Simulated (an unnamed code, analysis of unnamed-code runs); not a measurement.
**N3V (0) in a 64-atom cell of C (Fd-3m)**

One charge state (0) of a complex in C (Fd-3m), run in a cell of 64 host atoms with 1 site emptied and 3 N put on sites of the host.

Method: plane-wave PAW DFT, PBE0; relaxation and single points of a defect supercell, in the unnamed code.

**1. Set-up**

The cell holds 63 atoms: 60 C and 3 N. Its edges and angles: a = 7.108 Å, b = 7.108 Å, c = 7.108 Å, α = 90.0°, β = 90.0°, γ = 90.0°. It derives from C (space group Fd-3m). Nearest the centre at fractional (0.500, 0.500, 0.500): N16 at 1.54 Å, N23 at 1.54 Å, C60 at 1.54 Å, N38 at 1.54 Å, C57 at 2.51 Å, C59 at 2.51 Å, C58 at 2.51 Å, C19 at 2.51 Å.

Structure file:

```xyz
63
Lattice="7.1076 0.0000 0.0000 0.0000 7.1076 0.0000 0.0000 0.0000 7.1076" Properties=species:S:1:pos:R:3 pbc="T T T"
C     0.0000    0.0000    0.0000
C     0.0000    1.7769    1.7769
C     1.7769    0.0000    1.7769
C     1.7769    1.7769    0.0000
C     0.8885    0.8885    0.8885
C     0.8885    2.6654    2.6654
C     2.6654    0.8885    2.6654
C     2.6654    2.6654    0.8885
C     0.0000    0.0000    3.5538
C     0.0000    1.7769    5.3307
C     1.7769    0.0000    5.3307
C     1.7769    1.7769    3.5538
C     0.8885    0.8885    4.4423
C     0.8885    2.6654    6.2192
C     2.6654    0.8885    6.2192
N     2.6654    2.6654    4.4423
C     0.0000    3.5538    0.0000
C     0.0000    5.3307    1.7769
C     1.7769    3.5538    1.7769
C     1.7769    5.3307    0.0000
C     0.8885    4.4423    0.8885
C     0.8885    6.2192    2.6654
N     2.6654    4.4423    2.6654
C     2.6654    6.2192    0.8885
C     0.0000    3.5538    3.5538
C     0.0000    5.3307    5.3307
C     1.7769    3.5538    5.3307
C     1.7769    5.3307    3.5538
C     0.8885    4.4423    4.4423
C     0.8885    6.2192    6.2192
C     2.6654    4.4423    6.2192
C     2.6654    6.2192    4.4423
C     3.5538    0.0000    0.0000
C     3.5538    1.7769    1.7769
C     5.3307    0.0000    1.7769
C     5.3307    1.7769    0.0000
C     4.4423    0.8885    0.8885
N     4.4423    2.6654    2.6654
C     6.2192    0.8885    2.6654
C     6.2192    2.6654    0.8885
C     3.5538    0.0000    3.5538
C     3.5538    1.7769    5.3307
C     5.3307    0.0000    5.3307
C     5.3307    1.7769    3.5538
C     4.4423    0.8885    4.4423
C     4.4423    2.6654    6.2192
C     6.2192    0.8885    6.2192
C     6.2192    2.6654    4.4423
C     3.5538    3.5538    0.0000
C     3.5538    5.3307    1.7769
C     5.3307    3.5538    1.7769
C     5.3307    5.3307    0.0000
C     4.4423    4.4423    0.8885
C     4.4423    6.2192    2.6654
C     6.2192    4.4423    2.6654
C     6.2192    6.2192    0.8885
C     3.5538    5.3307    5.3307
C     5.3307    3.5538    5.3307
C     5.3307    5.3307    3.5538
C     4.4423    4.4423    4.4423
C     4.4423    6.2192    6.2192
C     6.2192    4.4423    6.2192
C     6.2192    6.2192    4.4423
```

The host's dielectric constants go in as inputs: 5.87 for the electrons alone, 5.87 with the ions, from a response run on this crystal (DFPT, PBEsol) at that run's own cell.

The cell's shortest repeat is 7.1 Å.

The run is spin-polarised, with the moment locked to 1 μB.

**2. Relaxing the atoms, PBE0**

Each atom starts 0.05 Å or so off its site in a random direction: a symmetric start keeps its symmetry, and would miss off-centre moves and Jahn–Teller distortions. Forces are taken at the zone centre alone. The electron count is odd, so at least one spin is unpaired; this run locks the moment at 1 μB.

The input, q0_M1.relax_smeared/input.yaml:

```yaml
crystal:
  lattice:
    - [3.553803, 0.0, 0.0]
    - [0.0, 3.553803, 0.0]
    - [0.0, 0.0, 3.553803]
  atoms:
    - { symbol: C, position: [0.0, 0.0, 0.0] }
    - { symbol: C, position: [0.0, 0.5, 0.5] }
    - { symbol: C, position: [0.5, 0.0, 0.5] }
    - { symbol: C, position: [0.5, 0.5, 0.0] }
    - { symbol: C, position: [0.25, 0.25, 0.25] }
    - { symbol: C, position: [0.25, 0.75, 0.75] }
    - { symbol: C, position: [0.75, 0.25, 0.75] }
    - { symbol: C, position: [0.75, 0.75, 0.25] }
  supercell: [2, 2, 2]
  defects:
    - { vacancy: 56 }
    - { substitution: { at: 15, symbol: "N" } }
    - { substitution: { at: 22, symbol: "N" } }
    - { substitution: { at: 37, symbol: "N" } }
basis:
  ecutwfc: 420
  xc_grid: 2
hamiltonian:
  xc: pbe0
kpoints:
  mp_grid: { grid: [1, 1, 1] }
magnetization:
  spin_polarized: true
  initial_magnetization: 1
  spin_locking: { lock_magnetization: hard }
scf:
  occupations: { method: fermi_dirac, width: 0.01 }
  max_iter: 60
output:
  forces: true
  charged_corrections:
    epsilon: 5.87
    static_epsilon: 5.87
    defect_position: [0.5, 0.5, 0.5]
relax:
  f_tol: 0.01
  max_steps: 80
  random_displacement: { amplitude: 0.05, seed: 7 }
checkpoint:
  write: "../q0_M1.relax_smeared.run"
  compress: false
  write_wavefunctions: true
  write_every: 100000
```

Started as:

```bash
$ dft run input.yaml --threads 4 --pin off --max-ram 11304MiB --backend cpu --events-out ev --progress --plain --runs-dir out
```

Numbers of over 12 decimals in the logs are rounded to 6 here.

The program printed:

```text
[... repeated set-up lines and file paths are left out, and long positions are rounded to six places ...]
Engine: dft, aarch64-unknown-linux-gnu
Pseudopotentials: kind: paw
Pseudopotential: C, paw, valence charge 4, recommended cutoff 420 eV (normal), C.paw
Pseudopotential: N, paw, valence charge 5, recommended cutoff 420 eV (normal), N.paw
Functional definition: PBE0
  parameter a = 0.25
  parameter kappa = 0.804
  parameter beta = 0.066725
  exchange = (1 - a)*pbe_x(kappa = kappa, mu = beta*pi^2/3) + a*exact_x
  correlation = pbe_c(beta = beta)
Crystal: 63 atoms, lattice volume = 359.062 Å³
Basis set: ecut = 420 eV, 7075 PW (Γ), exchange–correlation on 96×96×96 points (8 copies of the dense FFT grid, shifted against one another)
Bands: 191, of which v1, the nominal top of the filled ones, is band 128 counted from 1 (127 counted from 0)
Symmetry: 1 space group operations
k-points: 1
Non-local potential: C, projectors of the file, l = 0: 2, l = 1: 2, l = 2: 1
Non-local potential: N, projectors of the file, l = 0: 2, l = 1: 2, l = 2: 1
PAW form: soft (Blöchl's): semilocal exchange-correlation on the pseudo side does not see the compensation charge
PAW frozen core: C, regenerated for the run's functional, and the local potential with it (the file was generated under x = pbe(κ = 0.804, μ = 0.219515), c = pbe(β = 0.066725))
PAW frozen core: N, regenerated for the run's functional, and the local potential with it (the file was generated under x = pbe(κ = 0.804, μ = 0.219515), c = pbe(β = 0.066725))
PAW one-centre angular grid: C, 110 points (default); XC on 64 Gauss nodes
PAW one-centre angular grid: N, 110 points (default); XC on 64 Gauss nodes
Initial density: superposition of atomic densities (chi_scale 0.1, normalization cell, long waves kept (reshape's long-wave potential 0.44 eV rms))
Starting moments: Σ|m| = 1 μB on 63 of 63 sites
Initial wavefunctions: pseudopotential atomic-orbital guess
Functional: x = pbe(κ = 0.804, μ = 0.219515), c = pbe(β = 0.066725), warm-up for x = 0.75 pbe(κ = 0.804, μ = 0.219515) + 0.25 exact, c = pbe(β = 0.066725)
iter 1 solved again at ethr=2.39e-2 eV; its pass at ethr=1.00e-1 eV (dr2=6.08e1 eV) is discarded
SCF iter   1: F=—  HF=-16204.344835 eV  |F-HF|=—  |Δ(HF+E_count)|=         —  Δρ=7.44e-2 (↑7.44e-2 ↓7.41e-2)  dr2=6.08e1  dr2_m=2.78e-1  M=1.000 μB ∫|m|=1.002 μB  β_m=0.30  ethr=2.39e-2  ⟨swp⟩=2.0  Hψ=2142  notcnv=0
preconditioner: auto → none  [insulator: Δε(μ)=0.647 eV  Ē_g=17.125 eV  σ=0.010 eV  W_gap=1.00  n_scr=92 (ndim 8)  ℏωp=31.3 eV  f_vac=0.000  D(μ)=0.00/eV (n_scr^D=0)]
SCF iter   2: F=—  HF=-16190.978742 eV  |F-HF|=—  |Δ(HF+E_count)|=    1.34e1  Δρ=4.76e-2 (↑4.76e-2 ↓4.71e-2)  dr2=2.10e1  dr2_m=1.70e-1  M=1.000 μB ∫|m|=1.016 μB  β_m=0.46  ethr=2.38e-2  ⟨swp⟩=7.0  Hψ=954  notcnv=0
SCF iter   3: F=—  HF=-16187.986980 eV  |F-HF|=—  |Δ(HF+E_count)|=    2.99e0  Δρ=2.17e-2 (↑2.03e-2 ↓2.17e-2)  dr2=1.30e1  dr2_m=2.98e-2  M=1.000 μB ∫|m|=1.066 μB  β_m=0.38  ethr=8.25e-3  ⟨swp⟩=6.5  Hψ=1099  notcnv=0
iter 4 solved again at ethr=5.42e-5 eV; its pass at ethr=5.10e-3 eV (dr2=1.38e-1 eV) is discarded
SCF iter   4: F=—  HF=-16185.466728 eV  |F-HF|=—  |Δ(HF+E_count)|=    2.52e0  Δρ=5.00e-3 (↑5.00e-3 ↓4.69e-3)  dr2=1.40e-1  dr2_m=1.24e-2  M=1.000 μB ∫|m|=1.086 μB  β_m=0.43  ethr=5.42e-5  ⟨swp⟩=6.0  Hψ=2026  notcnv=0  defer=2
SCF iter   5: F=—  HF=-16185.502271 eV  |F-HF|=—  |Δ(HF+E_count)|=   3.55e-2  Δρ=2.61e-3 (↑2.28e-3 ↓2.61e-3)  dr2=3.92e-2  dr2_m=5.25e-3  M=1.000 μB ∫|m|=1.104 μB  β_m=0.46  ethr=5.42e-5  ⟨swp⟩=7.0  Hψ=1092  notcnv=0
SCF iter   6: F=—  HF=-16185.513405 eV  |F-HF|=—  |Δ(HF+E_count)|=   1.11e-2  Δρ=9.14e-4 (↑9.03e-4 ↓9.14e-4)  dr2=7.80e-3  dr2_m=1.26e-3  M=1.000 μB ∫|m|=1.120 μB  β_m=0.44  ethr=1.54e-5  ⟨swp⟩=6.5  Hψ=1163  notcnv=0
SCF iter   7: F=—  HF=-16185.514448 eV  |F-HF|=—  |Δ(HF+E_count)|=   1.04e-3  Δρ=3.84e-4 (↑3.71e-4 ↓3.84e-4)  dr2=7.10e-4  dr2_m=3.79e-4  M=1.000 μB ∫|m|=1.128 μB  β_m=0.44  ethr=3.06e-6  ⟨swp⟩=6.0  Hψ=1102  notcnv=0
SCF iter   8: F=—  HF=-16185.514697 eV  |F-HF|=—  |Δ(HF+E_count)|=   2.49e-4  Δρ=2.40e-4 (↑2.20e-4 ↓2.40e-4)  dr2=6.87e-5  dr2_m=1.50e-4  M=1.000 μB ∫|m|=1.131 μB  β_m=0.56  ethr=2.78e-7  ⟨swp⟩=4.0  Hψ=742  notcnv=0
SCF iter   9: F=—  HF=-16185.514898 eV  |F-HF|=—  |Δ(HF+E_count)|=   2.01e-4  Δρ=9.51e-5 (↑8.06e-5 ↓9.51e-5)  dr2=3.96e-5  dr2_m=1.99e-5  M=1.000 μB ∫|m|=1.136 μB  β_m=0.55  ethr=2.69e-8  ⟨swp⟩=4.5  Hψ=944  notcnv=0
SCF iter  10: F=—  HF=-16185.514917 eV  |F-HF|=—  |Δ(HF+E_count)|=   1.85e-5  Δρ=3.09e-5 (↑3.09e-5 ↓3.03e-5)  dr2=9.46e-6  dr2_m=2.15e-6  M=1.000 μB ∫|m|=1.138 μB  β_m=0.51  ethr=1.55e-8  ⟨swp⟩=4.0  Hψ=818  notcnv=0
SCF iter  11: F=—  HF=-16185.514917 eV  |F-HF|=—  |Δ(HF+E_count)|=   8.42e-7  Δρ=1.25e-5 (↑1.25e-5 ↓1.21e-5)  dr2=1.72e-6  dr2_m=3.01e-7  M=1.000 μB ∫|m|=1.138 μB  β_m=0.47  ethr=3.71e-9  ⟨swp⟩=4.0  Hψ=744  notcnv=0
SCF iter  12: F=—  HF=-16185.514917 eV  |F-HF|=—  |Δ(HF+E_count)|=   2.59e-8  Δρ=7.13e-6 (↑7.13e-6 ↓6.76e-6)  dr2=1.82e-7  dr2_m=1.12e-7  M=1.000 μB ∫|m|=1.139 μB  β_m=0.52  ethr=6.76e-10  ⟨swp⟩=3.0  Hψ=730  notcnv=0
SCF iter  13: F=-16185.514918 eV  HF=-16185.514918 eV  |F-HF|=1.18e-8  |Δ(HF+E_count)|=   1.63e-7  Δρ=3.74e-6 (↑3.26e-6 ↓3.74e-6)  dr2=6.19e-8  dr2_m=2.89e-8  M=1.000 μB ∫|m|=1.139 μB  ethr=7.12e-11  ⟨swp⟩=3.5  Hψ=840  notcnv=0
SCF 1 converged in 13 iterations: F = -16185.514918 eV  dr2 = 6.19e-8
  greatest PAW one-centre occupation: 0.794 electrons in one spin orbital (limit 2), on the N atom at site 37 (counted from 0), in its partial waves of l = 0
Initial density: handed on by an earlier stage of this run
Starting moments: Σ|m| = 1 μB on 63 of 63 sites; this step starts from the density that it was given
Initial wavefunctions: those handed on with the density
Functional: x = 0.75 pbe(κ = 0.804, μ = 0.219515) + 0.25 exact, c = pbe(β = 0.066725)
Exchange kernel: α = 0.2500, full range, Wigner–Seitz truncation, v(0) = 1731.3687 eV·Å³, q-mesh 1×1×1, nearest image of the exchange supercell L = 7.11 Å, pair-density grid 36×36×36, without the augmentation charges, whose exchange is taken in its separable [...]
Frozen-core exchange: fock
iter 1 solved again at ethr=6.37e-5 eV; its pass at ethr=1.00e-1 eV (dr2=1.62e-1 eV) is discarded
SCF iter   1: F=—  HF=-16192.970371 eV  |F-HF|=—  |Δ(HF+E_count)|=         —  Δρ=5.21e-3 (↑5.15e-3 ↓5.21e-3)  dr2=1.63e-1  dr2_m=1.53e-3  M=1.000 μB ∫|m|=1.177 μB  β_m=0.30  ethr=6.37e-5  ⟨swp⟩=6.0  Hψ=2015  notcnv=0
[...]
hybrid outer 2: dexx = +2.285e-6 eV, tail = 6.13e-8 eV, Δε = 1.33e-3 eV (about 4.60e-5 eV left of the loop's levels), ΔF = 2.12e-3 eV/Å (tail 4.90e-4)
this state was not tested for a lower state beside it, because the functional holds exact exchange (a hybrid, or Hartree-Fock), whose exchange loop this test does not read (fock_operator); [...]
relax step   1: F+E_penalty+E_count = -16192.99769596 eV  Δ(F+E_penalty+E_count) = +0.000e0 eV  max|allowed force component| = 3.875e0 eV/Å  Δτ_max = 0.0000 Å  (24 SCF iters, accepted)
[... the SCF cycles and remarks between the steps are left out from here to the last step ...]
relax step   2: F+E_penalty+E_count = -16197.18612046 eV  Δ(F+E_penalty+E_count) = -4.188e0 eV  max|allowed force component| = 2.053e0 eV/Å  Δτ_max = 0.1675 Å  (10 SCF iters, dr2 threshold 1.00e-4 eV, accepted)
relax step   3: F+E_penalty+E_count = -16198.09830099 eV  Δ(F+E_penalty+E_count) = -9.122e-1 eV  max|allowed force component| = 7.455e-1 eV/Å  Δτ_max = 0.0662 Å  (9 SCF iters, dr2 threshold 1.00e-4 eV, accepted)
relax step   4: F+E_penalty+E_count = -16198.14135221 eV  Δ(F+E_penalty+E_count) = -4.305e-2 eV  max|allowed force component| = 6.302e-2 eV/Å  Δτ_max = 0.0163 Å  (7 SCF iters, dr2 threshold 7.33e-5 eV, accepted)
relax step   5: F+E_penalty+E_count = -16198.14135523 eV  Δ(F+E_penalty+E_count) = -3.022e-6 eV  max|allowed force component| = 6.342e-2 eV/Å  Δτ_max = 0.0000 Å  (6 SCF iters, accepted)
relax step   6: F+E_penalty+E_count = -16198.14208598 eV  Δ(F+E_penalty+E_count) = -7.307e-4 eV  max|allowed force component| = 5.005e-3 eV/Å  Δτ_max = 0.0040 Å  (8 SCF iters, dr2 threshold 2.51e-7 eV, accepted)
iter 1 solved again at ethr=1.58e-11 eV; its pass at ethr=1.00e-1 eV (dr2=4.02e-8 eV) is discarded
SCF iter   1: F=—  HF=-16198.142086 eV  |F-HF|=—  |Δ(HF+E_count)|=         —  Δρ=3.26e-6 (↑3.24e-6 ↓3.26e-6)  dr2=3.91e-8  dr2_m=3.98e-9  M=1.000 μB ∫|m|=1.218 μB  β_m=0.30  ethr=1.58e-11  ⟨swp⟩=8.5  Hψ=1595  notcnv=0
SCF iter   2: F=-16198.142086 eV  HF=-16198.142086 eV  |F-HF|=1.35e-9  |Δ(HF+E_count)|=   1.94e-9  Δρ=2.24e-6 (↑2.24e-6 ↓2.19e-6)  dr2=1.38e-8  dr2_m=2.19e-9  M=1.000 μB ∫|m|=1.218 μB  ethr=1.53e-11  ⟨swp⟩=4.0  Hψ=655  notcnv=0
SCF 14 converged in 2 iterations: F = -16198.142086 eV  dr2 = 1.38e-8
  Residual-converged pass: ⟨swp⟩=2.0  Hψ=420  notcnv=0  max |occ|·‖R‖ = 6.1e-6 eV (tolerance 6.7e-6 eV)  dr2=1.37e-8  dr2_m=2.19e-9  dr2_onsite=8.39e-10  max |Δocc| = 0.0e0
hybrid outer 1: dexx = +7.258e-10 eV, tail = 3.36e-8 eV
SCF iter   1: F=—  HF=-16198.142086 eV  |F-HF|=—  |Δ(HF+E_count)|=         —  Δρ=2.24e-6 (↑2.24e-6 ↓2.17e-6)  dr2=1.30e-8  dr2_m=2.25e-9  M=1.000 μB ∫|m|=1.218 μB  β_m=0.30  ethr=6.59e-11  ⟨swp⟩=8.0  Hψ=1021  notcnv=0
SCF iter   2: F=-16198.142086 eV  HF=-16198.142086 eV  |F-HF|=1.72e-9  |Δ(HF+E_count)|=   1.24e-9  Δρ=1.57e-6 (↑1.57e-6 ↓1.51e-6)  dr2=5.58e-9  dr2_m=1.23e-9  M=1.000 μB ∫|m|=1.218 μB  ethr=5.10e-12  ⟨swp⟩=3.5  Hψ=643  notcnv=0
SCF 15 converged in 2 iterations: F = -16198.142086 eV  dr2 = 5.58e-9
  Residual-converged pass: ⟨swp⟩=2.0  Hψ=514  notcnv=0  max |occ|·‖R‖ = 1.2e-6 eV (tolerance 1.5e-6 eV)  dr2=5.58e-9  dr2_m=1.24e-9  dr2_onsite=3.95e-10  max |Δocc| = 0.0e0
hybrid outer 2: dexx = +1.130e-10 eV, tail = 1.44e-8 eV, Δε = 4.36e-6 eV (about 1.72e-5 eV left of the loop's levels), ΔF = 4.85e-5 eV/Å (tail 6.43e-4)
this state was not tested for a lower state beside it, because the functional holds exact exchange (a hybrid, or Hartree-Fock), whose exchange loop this test does not read (fock_operator); [...]
relax step   7: F+E_penalty+E_count = -16198.14208599 eV  Δ(F+E_penalty+E_count) = -1.272e-8 eV  max|allowed force component| = 5.043e-3 eV/Å  Δτ_max = 0.0000 Å  (4 SCF iters, accepted)
hybrid SCF converged: 2 outer / 4 inner (+0 warm-up), last move |dexx| = 1.13e-10 eV, tail = 1.44e-8 eV
Magnetization: 1.0000 μB (128.0000 up, 127.0000 down)
Absolute magnetization: 1.2177 μB (∫|ρ↑−ρ↓|, with the PAW one-centre terms)
Spin contamination: 0.0056 ħ² per cell (⟨S²⟩ above its minimum at these occupations)
Per-site moments (μB) at R_I (Å): [(0.000289946, 0.636547), (7.322004018768287e-5, 0.631707), (7.307467457470096e-5, 0.631698), [... 60 left out ...]
Free energy (F): -16198.142086 eV
Harris-Foulkes:  -16198.142086 eV  (|F-HF|=1.72e-9)
Internal energy: -16198.142086 eV  (E = F + TS)
E sigma→0 (E₀):  -16198.142086 eV
Fermi energy:    14.917108 (↑ 15.756793, ↓ 14.643943) eV
--- Per-component energies (eV) ---
  E_band       = 568.140862
  E_kinetic    = 5955.448490
  E_local      = -4278.001366  (includes V_loc(G=0)·N_el)
  E_nonlocal   = 1702.525428
  E_hartree    = 993.434098
  E_xc         = -2409.021975
  E_vxc        = -2991.185459  (∫ρ·V_xc dr)
  E_exx        = -697.458161  (= α·E_x^exact, valence–valence)
  E_paw        = -6339.834678  (= ΣΔE_a)
  E_vpaw       = -412.599448  (= ΣTr[D̂ρ^β])
  E_aug_tail   = 0.000795  (compensation charges beyond the density's cutoff)
  E_ewald      = -11124.138693
  E_core_change = -1.096026  (= ΣΔE_core)
  E_smearing   = -0.000000  (= −TS)
  E_closure    = 0.000000  (closes the sum)
  Σ components = -16198.142086   (vs F -16198.142086, Δ=0.00e0)
--- Forces (eV/Å), atoms counted from 1 ---
  atom   1  C     -0.00042671    -0.00101580    -0.00031594
  atom   2  C      0.00010342     0.00164179     0.00243746
  [... 9 atoms left out ...]
  atom  12  C      0.00034814     0.00004051    -0.00319846
  [... 3 atoms left out ...]
  atom  16  N     -0.00117501    -0.00092036     0.00018481
  [... 2 atoms left out ...]
  atom  19  C     -0.00053386    -0.00184033     0.00270646
  [... 3 atoms left out ...]
  atom  23  N      0.00008143     0.00053154    -0.00184013
  [... 3 atoms left out ...]
  atom  27  C      0.00176614     0.00173711    -0.00025645
  atom  28  C     -0.00187734    -0.00280253     0.00163103
  [... 9 atoms left out ...]
  atom  38  N     -0.00238732    -0.00085908     0.00228504
  [... 3 atoms left out ...]
  atom  42  C     -0.00025759     0.00000551    -0.00032761
  [... 7 atoms left out ...]
  atom  50  C     -0.00103457    -0.00117365     0.00100102
  [... 9 atoms left out ...]
  atom  60  C     -0.00116847    -0.00395339    -0.00175784
  [... 3 atoms left out ...]
  max |Σ_I F_I| component: 5.60e-5 eV/Å
--- Band table (eV) ---
  k-point 0 ↑: bands = ["-11.7955", "-10.0146", "-10.0143", "-9.5371", [... 165 left out ...] "24.4034", "24.4036", "24.4406", "24.7020"]
  k-point 0 ↓: bands = ["-11.7766", "-9.9986", "-9.9983", "-9.5049", [... 165 left out ...] "24.4170", "24.4172", "24.5075", "24.7092"]
  guard bands above this table: 18 of the run's 191 bands. The solve was not asked for them (output.publish_guard_bands: true or output.eigenvalues: true publishes all)
--- Relaxed structure (7 steps of the walk, 7 accepted, 0 SCFs on fresh bases) ---
  F+E_penalty+E_count = -16198.14208599 eV   max|allowed force component| = 5.043e-3 eV/Å
  atoms:
    - { symbol: C, position: [0.000431, -0.001029, -0.000338] }
    - { symbol: C, position: [0.002794, 0.249659, 0.250344] }
    [... 9 atoms left out ...]
    - { symbol: C, position: [0.252625, 0.251165, 0.505763] }
    [... 3 atoms left out ...]
    - { symbol: N, position: [0.365425, 0.363960, 0.637054] }
    [... 2 atoms left out ...]
    - { symbol: C, position: [0.252631, 0.505066, 0.251848] }
    [... 3 atoms left out ...]
    - { symbol: N, position: [0.365428, 0.636363, 0.364648] }
    [... 3 atoms left out ...]
    - { symbol: C, position: [0.251376, 0.493612, 0.749278] }
    - { symbol: C, position: [0.251396, 0.748591, 0.494306] }
    [... 9 atoms left out ...]
    - { symbol: N, position: [0.637840, 0.363947, 0.364643] }
    [... 3 atoms left out ...]
    - { symbol: C, position: [0.495092, 0.249927, 0.749276] }
    [... 7 atoms left out ...]
    - { symbol: C, position: [0.495086, 0.748594, 0.250607] }
    [... 9 atoms left out ...]
    - { symbol: C, position: [0.638566, 0.637106, 0.637794] }
    [... 3 atoms left out ...]
```

Run time: 6.8 min. Hardware: 4 threads of Arm Neoverse N1, shared host; peak memory 1 GiB.

Relaxation path:

```csv
step,energy less that of the first step (eV),largest force component (eV/Å)
1,0.0000,3.8746
2,-4.1884,2.0532
3,-5.1006,0.7455
4,-5.1437,0.0630
5,-5.1437,0.0634
6,-5.1444,0.0050
7,-5.1444,0.0050
```

The atoms that moved most (Å, from the sites as typed, ahead of the random displacement, the mean shift of all atoms taken out):

| atom | dx | dy | dz | length |
| --- | --- | --- | --- | --- |
| C60 | 0.092 | 0.092 | 0.092 | 0.160 |
| N38 | 0.087 | -0.072 | -0.072 | 0.134 |
| N23 | -0.072 | 0.087 | -0.072 | 0.134 |
| N16 | -0.072 | -0.072 | 0.087 | 0.134 |
| C12 | 0.014 | 0.014 | 0.042 | 0.047 |
| C34 | 0.042 | 0.014 | 0.015 | 0.047 |
| C19 | 0.014 | 0.042 | 0.014 | 0.047 |
| C28 | 0.006 | -0.004 | -0.039 | 0.040 |

The largest force component ends at 0.0050 eV/Å, within the tolerance of 0.01 eV/Å. The energy fell by 5.14 eV, counted from the randomly displaced start.

The atoms nearest to the centre after the run:

| atom | distance (Å) |
| --- | --- |
| N23 | 1.667 |
| N16 | 1.673 |
| N38 | 1.679 |
| C60 | 1.697 |
| C19 | 2.491 |
| C57 | 2.494 |
| C12 | 2.494 |
| C59 | 2.498 |
| C34 | 2.498 |
| C28 | 2.499 |
| C58 | 2.501 |
| C27 | 2.503 |
| C50 | 2.503 |
| C42 | 2.510 |
| C51 | 2.510 |
| C44 | 2.514 |

(Continued in part 2 of 2.)

[Logs are printed without paths, hosts, clocks, repeated set-up lines and the standing remarks that a program may print on its own settings, such as how far it seeks lower states.]

[Hosts, paths, dates, database ids (printed as entryN), source tags and the programs' standing remarks are cut or masked in the printed files.]

[A defect's name tells the site on which it was built; relaxed atoms can leave that site.]

[For some hosts the program warned that the k-mesh of the response run may be too coarse for force constants and the static dielectric constant; such warnings are not shown here.]
